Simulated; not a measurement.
# Monolayer T-CdBr2: surface electronic structure

Wanted: the bands by layer, the work function or ionisation potential, and valence spectra of monolayer T-CdBr2. Spin–orbit coupling is left out of the bands unless a step names it.

Main program and level: unnamed code; DFT, LDA, plane-wave PAW, default files, scalar-relativistic.

The database entry behind the starting cell has ideal inner coordinates that were not refined, so it need not match the best structure at ambient conditions.

### 1. Starting point

Symmetry: R-3m, No. 166, trigonal system. The conventional cell has a = 3.950 Å, b = 3.950 Å, c = 18.670 Å, α = 90.00°, β = 90.00°, γ = 120.00°. Nearest to Cd lie 6 Br at 2.76 Å. Nearest to Br lie 3 Cd at 2.76 Å. Farther neighbours and most contacts between anions are not listed.

Coordinates:

```cif
data_structure
_symmetry_space_group_name_H-M 'R-3m:H'
_symmetry_Int_Tables_number 166
_cell_length_a 3.9500
_cell_length_b 3.9500
_cell_length_c 18.6700
_cell_angle_alpha 90.000
_cell_angle_beta 90.000
_cell_angle_gamma 120.000
_cell_volume 252.27
loop_
_atom_site_label
_atom_site_type_symbol
_atom_site_symmetry_multiplicity
_atom_site_Wyckoff_symbol
_atom_site_fract_x
_atom_site_fract_y
_atom_site_fract_z
_atom_site_occupancy
Cd1 Cd 3 a 0.00000 0.00000 0.00000 1
Br1 Br 6 c 0.66667 0.33333 0.08333 1
```

### 2. The crystal that the slab is cut from

The crystal itself, as given and without relaxation, is the reference for what the surface changes.

File input.yaml:

```yaml
crystal:
  lattice:
    - [1.975, 1.1402667816, 6.2233333333]
    - [-1.975, 1.1402667816, 6.2233333333]
    - [0.0, -2.2805335633, 6.2233333333]
  atoms:
    - { symbol: Cd, position: [0.0, 0.0, 0.0] }
    - { symbol: Br, position: [0.75, 0.75, 0.75] }
    - { symbol: Br, position: [0.25, 0.25, 0.25] }
kpoints:
  mp_grid: { grid: [8, 8, 8] }
scf:
  occupations: { method: fermi_dirac, width: 0.02 }
  n_extra_bands: 12
hamiltonian:
  xc: lda
  pseudopotentials: { kind: paw }
output:
  forces: true
  stress: true
  efg: { contact_densities: true }
  dos:
    projected: true
    de: 0.05
    e_range: [-30, 12]
    nscf_kmesh: { grid: [12, 12, 12] }
```

Run with:

```sh
> dft run input.yaml --threads 2 --pin off --max-ram 4096MiB --backend cpu --events-out ev --progress --plain --runs-dir out
```

Numbers of over 12 decimals in the logs are rounded to 6 here.

The log of the run:

```text
basis.fft_grid_basis auto: the FFT boxes are laid along the combinations [[1, 0, -1], [0, 1, -1], [0, 0, 1]] of the cell's own vectors, 3.950, 3.950 and 6.628 Å long. The dense box has 27×27×45 points. Along the cell's own vectors, as sized, it would have 45×45×45, 2.78 times as many. Of the 12 symmetry operations that the crystal satisfies within crystal.symmetry.tolerance (time reversal apart; of a slab, those that [...]
scf.n_extra_bands = 12 over 17 filled bands (N_el = 34.0): the run solves 29 bands
Cd: output.efg is read without spin–orbit coupling, which moves field gradients at and beside such atoms by some per cent and up to a factor of two; PAW files take it under magnetization.noncollinear and magnetization.spin_orbit
Engine: dft, aarch64-unknown-linux-gnu
Pseudopotentials: kind: paw
Pseudopotential: Cd, paw, valence charge 20, recommended cutoff 420 eV (normal), Cd.paw
Pseudopotential: Br, paw, valence charge 7, recommended cutoff 420 eV (normal), Br.paw
Functional definition: SPW92
  exchange = slater_x
  correlation = pw_c
Crystal: 3 atoms, lattice volume = 84.091 Å³
Basis set: ecut = 420 eV, 1671 PW (Γ), FFT grids on a1−a3, a2−a3, a3
Bands: 29, of which v1, the nominal top of the filled ones, is band 17 counted from 1 (16 counted from 0)
Symmetry: 12 space group operations
Space group: R-3m (ITA 166), of the structure as read, at distance tolerance 4.4e-5 Å
k-points: 65 of 512
Non-local potential: Cd, projectors of the file, l = 0: 3, l = 1: 2, l = 2: 2, l = 3: 1
Non-local potential: Br, projectors of the file, l = 0: 2, l = 1: 2, l = 2: 2
PAW form: soft (Blöchl's): semilocal exchange-correlation on the pseudo side does not see the compensation charge
PAW frozen core: Cd, regenerated for the run's functional, and the local potential with it (the file was generated under x = pbe(κ = 0.804, μ = 0.219515), c = pbe(β = 0.066725))
PAW frozen core: Br, regenerated for the run's functional, and the local potential with it (the file was generated under x = pbe(κ = 0.804, μ = 0.219515), c = pbe(β = 0.066725))
PAW one-centre angular grid: Cd, 590 points (default); XC on 64 Gauss nodes
PAW one-centre angular grid: Br, 110 points (default); XC on 64 Gauss nodes
Initial density: superposition of atomic densities (neutral atoms: chi_scale 0, normalization atom), corrected by the library's trained network
Initial wavefunctions: pseudopotential atomic-orbital guess
Functional: x = slater, c = lda
SCF iter   1: F=—  HF=-13508.065929 eV  |F-HF|=—  |Δ(HF+E_count)|=         —  Δρ=6.61e-3  dr2=2.57e-2  ethr=1.77e-3  ⟨swp⟩=6.4  Hψ=9117  notcnv=0  defer=73
preconditioner: auto → Resta (q_TF=auto, 2.346 Å⁻¹)  ε∞=2.7  [insulator: Δε(μ)=2.526 eV  Ē_g=15.703 eV  σ=0.020 eV  W_gap=1.00  n_scr=22 (ndim 8)  ℏωp=20.6 eV  f_vac=0.079  D(μ)=0.00/eV (n_scr^D=0)  ε∞_Penn≈2.7]
SCF iter   2: F=—  HF=-13508.059258 eV  |F-HF|=—  |Δ(HF+E_count)|=   6.67e-3  Δρ=2.65e-3  dr2=4.20e-3  ethr=7.57e-5  ⟨swp⟩=2.0  Hψ=3575  notcnv=0  defer=320
SCF iter   3: F=—  HF=-13508.058406 eV  |F-HF|=—  |Δ(HF+E_count)|=   8.52e-4  Δρ=9.05e-4  dr2=4.50e-4  ethr=1.23e-5  ⟨swp⟩=1.3  Hψ=1632  notcnv=0  defer=323
SCF iter   4: F=—  HF=-13508.058341 eV  |F-HF|=—  |Δ(HF+E_count)|=   6.45e-5  Δρ=1.55e-4  dr2=1.66e-5  ethr=1.32e-6  ⟨swp⟩=2.6  Hψ=2453  notcnv=0  defer=323
SCF iter   5: F=—  HF=-13508.058326 eV  |F-HF|=—  |Δ(HF+E_count)|=   1.48e-5  Δρ=3.21e-5  dr2=8.41e-7  ethr=4.89e-8  ⟨swp⟩=2.3  Hψ=2294  notcnv=0  defer=323
SCF iter   6: F=-13508.058327 eV  HF=-13508.058327 eV  |F-HF|=1.23e-8  |Δ(HF+E_count)|=   5.56e-7  Δρ=6.34e-6  dr2=5.01e-8  ethr=2.94e-10  ⟨swp⟩=10.8  Hψ=9962  notcnv=0
SCF 1 converged in 6 iterations: F = -13508.058327 eV  dr2 = 5.01e-8
  greatest PAW one-centre occupation: 1.000 electrons in one spin orbital (limit 2), on the Cd atom at site 0 (counted from 0), in its partial waves of l = 0
NSCF: frozen V_eff on 189 k-points
SCF converged after 6 iterations
Free energy (F): -13508.058327 eV
Harris-Foulkes:  -13508.058327 eV  (|F-HF|=1.23e-8)
Internal energy: -13508.058327 eV  (E = F + TS)
E sigma→0 (E₀):  -13508.058327 eV
Fermi energy:    5.639493 eV
--- Per-component energies (eV) ---
  E_band       = -566.218953
  E_kinetic    = 772.319935
  E_local      = -5138.805023  (includes V_loc(G=0)·N_el)
  E_nonlocal   = 185.956808
  E_hartree    = 2306.120492
  E_xc         = -696.947418
  E_vxc        = -429.827393  (∫ρ·V_xc dr)
  E_paw        = -8270.416623  (= ΣΔE_a)
  E_vpaw       = -568.107172  (= ΣTr[D̂ρ^β])
  E_aug_tail   = 0.000010  (compensation charges beyond the density's cutoff)
  E_ewald      = -2667.466100
  E_core_change = 1.179591  (= ΣΔE_core)
  E_smearing   = -0.000000  (= −TS)
  E_closure    = 0.000000  (closes the sum)
  Σ components = -13508.058327   (vs F -13508.058327, Δ=0.00e0)
--- Forces (eV/Å), atoms counted from 1 ---
  atom   1  Cd     0.00000000     0.00000000    -0.00000000
  atom   2  Br    -0.00000000     0.00000000    -0.16113576
  atom   3  Br     0.00000000    -0.00000000     0.16113576
  max |Σ_I F_I| component: 9.25e-18 eV/Å
--- Stress (GPa, compression-positive) ---
       -1.392037       0.000000       0.000000
        0.000000      -1.392037      -0.000000
        0.000000      -0.000000      -1.339037
  P = ⅓ Tr σ = -1.3744 GPa (-13.744 kbar)
--- PAW observables at the nuclei: V_zz in 10²¹ V/m², potentials from the cell's mean, atoms counted from 1 ---
  atom   1  Cd V_zz =    +0.732893   η = 0.0000   by run symmetry: allowed
            electrostatic potential = -7703.035198 V   contact ρ = 1031695.877220 e/Å³
  atom   2  Br V_zz =    -4.604785   η = 0.0000   by run symmetry: allowed
            electrostatic potential = -4907.944598 V   contact ρ = 291869.735199 e/Å³
  atom   3  Br V_zz =    -4.604785   η = 0.0000   by run symmetry: allowed
            electrostatic potential = -4907.944598 V   contact ρ = 291869.735199 e/Å³
--- Band table (eV; the first three rows and the last of 65) ---
  k-point 0: bands = [... 13 lower, 3.8274, 4.1118, 4.1497, 4.1497, 6.8897, 9.3720, 12.1331, 12.1331, ... 8 higher]
  k-point 1: bands = [... 13 lower, 3.6387, 3.6795, 4.1103, 4.1516, 7.5712, 9.9665, 11.4103, 12.4061, ... 8 higher]
  k-point 2: bands = [... 13 lower, 2.7769, 3.3383, 4.0038, 4.0240, 8.4080, 10.3991, 11.7094, 12.9248, ... 8 higher]
  k-point 64: bands = [... 13 lower, 3.6806, 3.6806, 4.2904, 4.2904, 8.3092, 9.4056, 12.4001, 12.4001, ... 8 higher]
```

The job ended after 12 s (2 threads of Arm Neoverse V1, shared host; peak memory 0.46 GiB; 23 s of CPU time).

This step gave:

```yaml
free_energy: -13508.0583 eV
fermi_energy: 5.639 eV
symmetry_operations: 12
pressure: -1.374 GPa
gap_on_the_k_mesh: 2.558 eV
zero_of_energy: valence-band maximum
share_of_occupied_states_in_no_projected_shell: 0.0082 of the occupied states in the window
```

Maxima picked by a test of local sharpness, so broad peaks and shoulders can be missing; peaks within 0.45 eV of a curve's cut are left out. Valence peaks, by row:

```tsv
photon energy (eV)	binding energy (eV)	height (% of the maximum within 13 eV)	main shell	its share (%)
150	13.44	58.89	Br 4s	97.6
150	6.736	100	Cd 4d	97.52
150	3.636	11.37	Br 4p	71.26
150	2.686	7.218	Br 4p	94.96
150	1.536	12.98	Br 4p	96.85
150	0.7359	15.48	Br 4p	94.55
150	0.2359	18.6	Br 4p	93.56
1487	13.44	24.55	Br 4s	94.97
1487	6.736	100	Cd 4d	98.85
1487	3.636	5.801	Br 4p	70.12
1487	1.536	6.642	Br 4p	95.03
1487	0.7359	8.163	Br 4p	89.99
1487	0.2359	9.934	Br 4p	87.95
9252	13.44	206.6	Br 4s	98.92
9252	6.786	100	Cd 4d	93.98
9252	3.636	23.94	Br 4p	48.59
9252	2.686	10.52	Br 4p	93.55
9252	1.536	18.9	Br 4p	95.48
9252	0.7359	22.03	Br 4p	95.35
9252	0.2359	26.24	Br 4p	95.21
```

The spectra weight each projected shell by its atomic cross section (Dirac–Hartree–Slater) and angular factor, for unpolarised light with the analyser at 54.7° from the beam. Broadening, on top of any smearing of the DOS itself: a Gaussian of 0.15 eV and a Lorentzian of 0.1 eV plus 0 times the binding energy (full widths), Fermi edge at 300 K. Curves are cut 10 eV under the photon energy, above any shell that the free atom's threshold puts out of reach, or at the lower edge of the window: 15.5 eV at 150 eV, 15.5 eV at 1486.7 eV and 15.5 eV at 9251.7 eV. Dipole terms alone, which is rough above 3 keV; no background, satellites or final-state effects.

Share of each shell in the spectrum's area (%), by photon energy:

```tsv
shell	150 eV	1486.7 eV	9251.7 eV
Cd 5s	1.1	0.7	3.1
Cd 4d	44.1	63.3	24.8
Br 4s	21.2	12.2	43.9
Br 4p	33.5	23.8	28.0
```

### 3. Relaxation

System of this step: CdBr2. The cell holds 3 atoms: 2 Br and 1 Cd. Its edges and angles: a = 3.950 Å, b = 3.950 Å, c = 18.112 Å, α = 90.0°, β = 90.0°, γ = 120.0°. It derives from CdBr2. How the cell was made: sheets cut from a layered crystal; 1 sheet. Regions: L1, 1 atom (1 Br); L2, 1 atom (1 Cd); L3, 1 atom (1 Br). Vacuum lies along c.

Levels and vacuum steps follow bond lengths, so the atoms are relaxed first. A dispersion term is on. Its parameters are those fitted for PBE, a rough choice beside LDA, which binds strongly by itself.

File input.yaml:

```yaml
crystal:
  lattice:
    - [3.95, 0.0, 0.0]
    - [-1.975, 3.420800345, 0.0]
    - [0.0, 0.0, 18.1116666666]
  atoms:
    - { symbol: Br, position: [0.333333333, 0.666666667, 0.585902273] }
    - { symbol: Cd, position: [0.666666667, 0.333333333, 0.5] }
    - { symbol: Br, position: [0.0, 0.0, 0.414097727] }
kpoints:
  mp_grid: { grid: [6, 6, 1] }
scf:
  occupations: { method: fermi_dirac, width: 0.02 }
  n_extra_bands: 8
hamiltonian:
  xc: lda
  pseudopotentials: { kind: paw }
  dispersion: d3bj
output:
  forces: true
  write_potential: true
  volumetric_format: []
relax:
  f_tol: 0.03
  max_steps: 45
```

The log of the run:

```text
Warning: the engine holds no damping parameters fitted to this dispersion correction and functional, so the run takes those fitted to pbe (hamiltonian.dispersion, under Limitations)
[...]
Crystal: 3 atoms, lattice volume = 244.728 Å³
Basis set: ecut = 420 eV, 4825 PW (Γ)
Bands: 25, of which v1, the nominal top of the filled ones, is band 17 counted from 1 (16 counted from 0)
Symmetry: 12 space group operations
[...]
k-points: 7 of 36
[...]
SCF iter   1: F=—  HF=-13508.605593 eV  |F-HF|=—  |Δ(HF+E_count)|=         —  Δρ=4.01e-3  dr2=3.02e-2  ethr=1.77e-3  ⟨swp⟩=10.4  Hψ=1121  notcnv=0
[...]
SCF iter   6: F=-13508.596377 eV  HF=-13508.596377 eV  |F-HF|=4.69e-9  |Δ(HF+E_count)|=   1.07e-7  Δρ=4.57e-6  dr2=4.96e-8  ethr=3.22e-9  ⟨swp⟩=9.0  Hψ=1261  notcnv=0
SCF 1 converged in 6 iterations: F = -13508.596377 eV  dr2 = 4.96e-8
[...]
relax step   1: F+E_penalty+E_count = -13508.59637694 eV  Δ(F+E_penalty+E_count) = +0.000e0 eV  max|allowed force component| = 2.645e-1 eV/Å  Δτ_max = 0.0000 Å  (6 SCF iters, dr2 threshold 2.25e-5 eV, accepted)
[...]
iter 1 solved again at ethr=2.06e-5 eV; its pass at ethr=3.10e-3 eV (dr2=6.99e-3 eV) is discarded
[...]
SCF iter   5: F=-13508.594994 eV  HF=-13508.594994 eV  |F-HF|=2.51e-7  |Δ(HF+E_count)|=   1.11e-6  Δρ=1.80e-5  dr2=6.36e-7  ethr=1.29e-8  ⟨swp⟩=11.9  Hψ=1458  notcnv=0
SCF 2 converged in 5 iterations: F = -13508.594994 eV  dr2 = 6.36e-7
  Residual-converged pass: ⟨swp⟩=1.1  Hψ=204  notcnv=0  max |occ|·‖R‖ = 6.9e-9 eV (tolerance 1.0e-8 eV)  dr2=6.36e-7  dr2_onsite=4.69e-8  max |Δocc| = 0.0e0
relax step   2: F+E_penalty+E_count = -13508.59499420 eV  Δ(F+E_penalty+E_count) = +1.383e-3 eV  max|allowed force component| = 2.947e-1 eV/Å  Δτ_max = 0.0914 Å  (5 SCF iters, dr2 threshold 4.37e-6 eV, rejected (line search))
SCF iter   1: F=—  HF=-13508.609122 eV  |F-HF|=—  |Δ(HF+E_count)|=         —  Δρ=7.93e-4  dr2=2.20e-3  ethr=7.04e-5  ⟨swp⟩=5.7  Hψ=568  notcnv=0  defer=20
[...]
SCF iter   6: F=-13508.608354 eV  HF=-13508.608354 eV  |F-HF|=2.87e-10  |Δ(HF+E_count)|=   1.87e-8  Δρ=1.82e-6  dr2=7.14e-9  ethr=2.94e-10  ⟨swp⟩=10.3  Hψ=1120  notcnv=0
SCF 3 converged in 6 iterations: F = -13508.608354 eV  dr2 = 7.14e-9
relax step   3: F+E_penalty+E_count = -13508.60835356 eV  Δ(F+E_penalty+E_count) = -1.198e-2 eV  max|allowed force component| = 2.031e-2 eV/Å  Δτ_max = 0.0419 Å  (6 SCF iters, accepted)
NSCF: frozen V_eff on 7 k-points
the band table was solved once a step of the walk had ended and its energy, with any forces and stress, was formed, with the checks that follow a solve (1200 applications of the Hamiltonian). They found nothing against the state; the energy, forces and stress were not computed again (output.eigenvalues in the input reference)
WARN: The output density's exchange-correlation potential varies sharply where the density is thin. Do not read a vacuum level from v_tot or v_xc, or from such a field of the output density. On a cell that repeats whose density bears no net charge and no dipole along the vacuum's axis use v_es (v_loc + v_h of the components); under efield.dipole_correction with no amplitude use v_es + v_field, which holds any externa [...]
SCF converged after 6 iterations
Free energy (F): -13508.608354 eV
[...]
Internal energy: -13508.608354 eV  (E = F + TS)
E sigma→0 (E₀):  -13508.608354 eV
Fermi energy:    -1.710475 eV
[...]
--- Forces (eV/Å), atoms counted from 1 ---
  atom   1  Br    -0.00000000    -0.00000000    -0.02030605
  atom   2  Cd     0.00000000     0.00000000     0.00000000
  atom   3  Br    -0.00000000     0.00000000     0.02030605
  max |Σ_I F_I| component: 3.70e-17 eV/Å
--- Band table (eV; the first three rows and the last of 7) ---
  k-point 0: bands = [... 13 lower, -3.8683, -3.8683, -3.3606, -3.3606, -0.0870, 1.7418, 3.6747, 3.6758, ... 4 higher]
  k-point 1: bands = [... 13 lower, -4.1509, -4.0571, -3.9805, -3.3859, 0.6642, 2.5863, 3.5315, 3.9236, ... 4 higher]
  k-point 2: bands = [... 13 lower, -4.7457, -4.6596, -3.7485, -3.4455, 0.7634, 2.6632, 4.4223, 4.6870, ... 4 higher]
  k-point 6: bands = [... 13 lower, -5.7346, -5.3855, -3.7888, -3.7888, 1.1811, 4.2079, 4.2079, 5.6932, ... 4 higher]
--- Relaxed structure (3 steps of the walk, 2 accepted, 0 SCFs on fresh bases) ---
  F+E_penalty+E_count = -13508.60835356 eV   max|allowed force component| = 2.031e-2 eV/Å
  atoms:
    - { symbol: Br, position: [0.333333, 0.666667, 0.583591] }
    - { symbol: Cd, position: [0.666667, 0.333333, 0.5] }
    - { symbol: Br, position: [0, 0, 0.416409] }
```

Run time: 3.5 s. Hardware: 2 threads; peak memory 0.41 GiB.

Relaxation path:

```tsv
step	energy less that of the first step (eV)	largest force component (eV/Å)
1	0.0000	0.2645
2	0.0014	0.2947
3	-0.0120	0.0203
```

Relaxation step 2 was tried and not accepted.

The run keeps the 12 symmetry operations that it works with, so distortions that break them were not tested.

The atoms that moved most (Å):

```tsv
atom	dx	dy	dz	length
Br1	0.000	0.000	-0.042	0.042
Br3	0.000	0.000	0.042	0.042
```

The relaxed structure:

```cif
data_structure
_symmetry_space_group_name_H-M 'P 1'
_symmetry_Int_Tables_number 1
_cell_length_a 3.9500
_cell_length_b 3.9500
_cell_length_c 18.1117
_cell_angle_alpha 90.000
_cell_angle_beta 90.000
_cell_angle_gamma 120.000
_cell_volume 244.73
loop_
_atom_site_label
_atom_site_type_symbol
_atom_site_fract_x
_atom_site_fract_y
_atom_site_fract_z
_atom_site_occupancy
Br1 Br 0.33333 0.66667 0.58359 1
Cd2 Cd 0.66667 0.33333 0.50000 1
Br3 Br 0.00000 0.00000 0.41641 1
```

Numbers from this step:

```yaml
free_energy: -13508.6084 eV
fermi_energy: -1.710 eV
gap_on_the_k_mesh: 3.274 eV
ionisation_potential_upper_face: 7.341 eV
upper_vacuum_level_less_the_lowest_empty_level_kohn_sham_affinity: 4.067 eV
ionisation_potential_lower_face: 7.341 eV
```

The relaxation ends 4.0 meV an atom lower, with a largest force component of 0.020 eV/Å.

[end of part 1 of 2]

[Logs are printed without paths, hosts, clocks, repeated set-up lines and the standing remarks that a program may print on its own settings, such as how far it seeks lower states.]

[Hosts, paths, dates, database ids (printed as entryN), source tags and the programs' standing remarks are cut or masked in the printed files.]

[Maps of the electrostatic potential energy from the program leave out the sawtooth potential of an applied field or a dipole correction, so their vacuum need not be flat; work functions include it.]
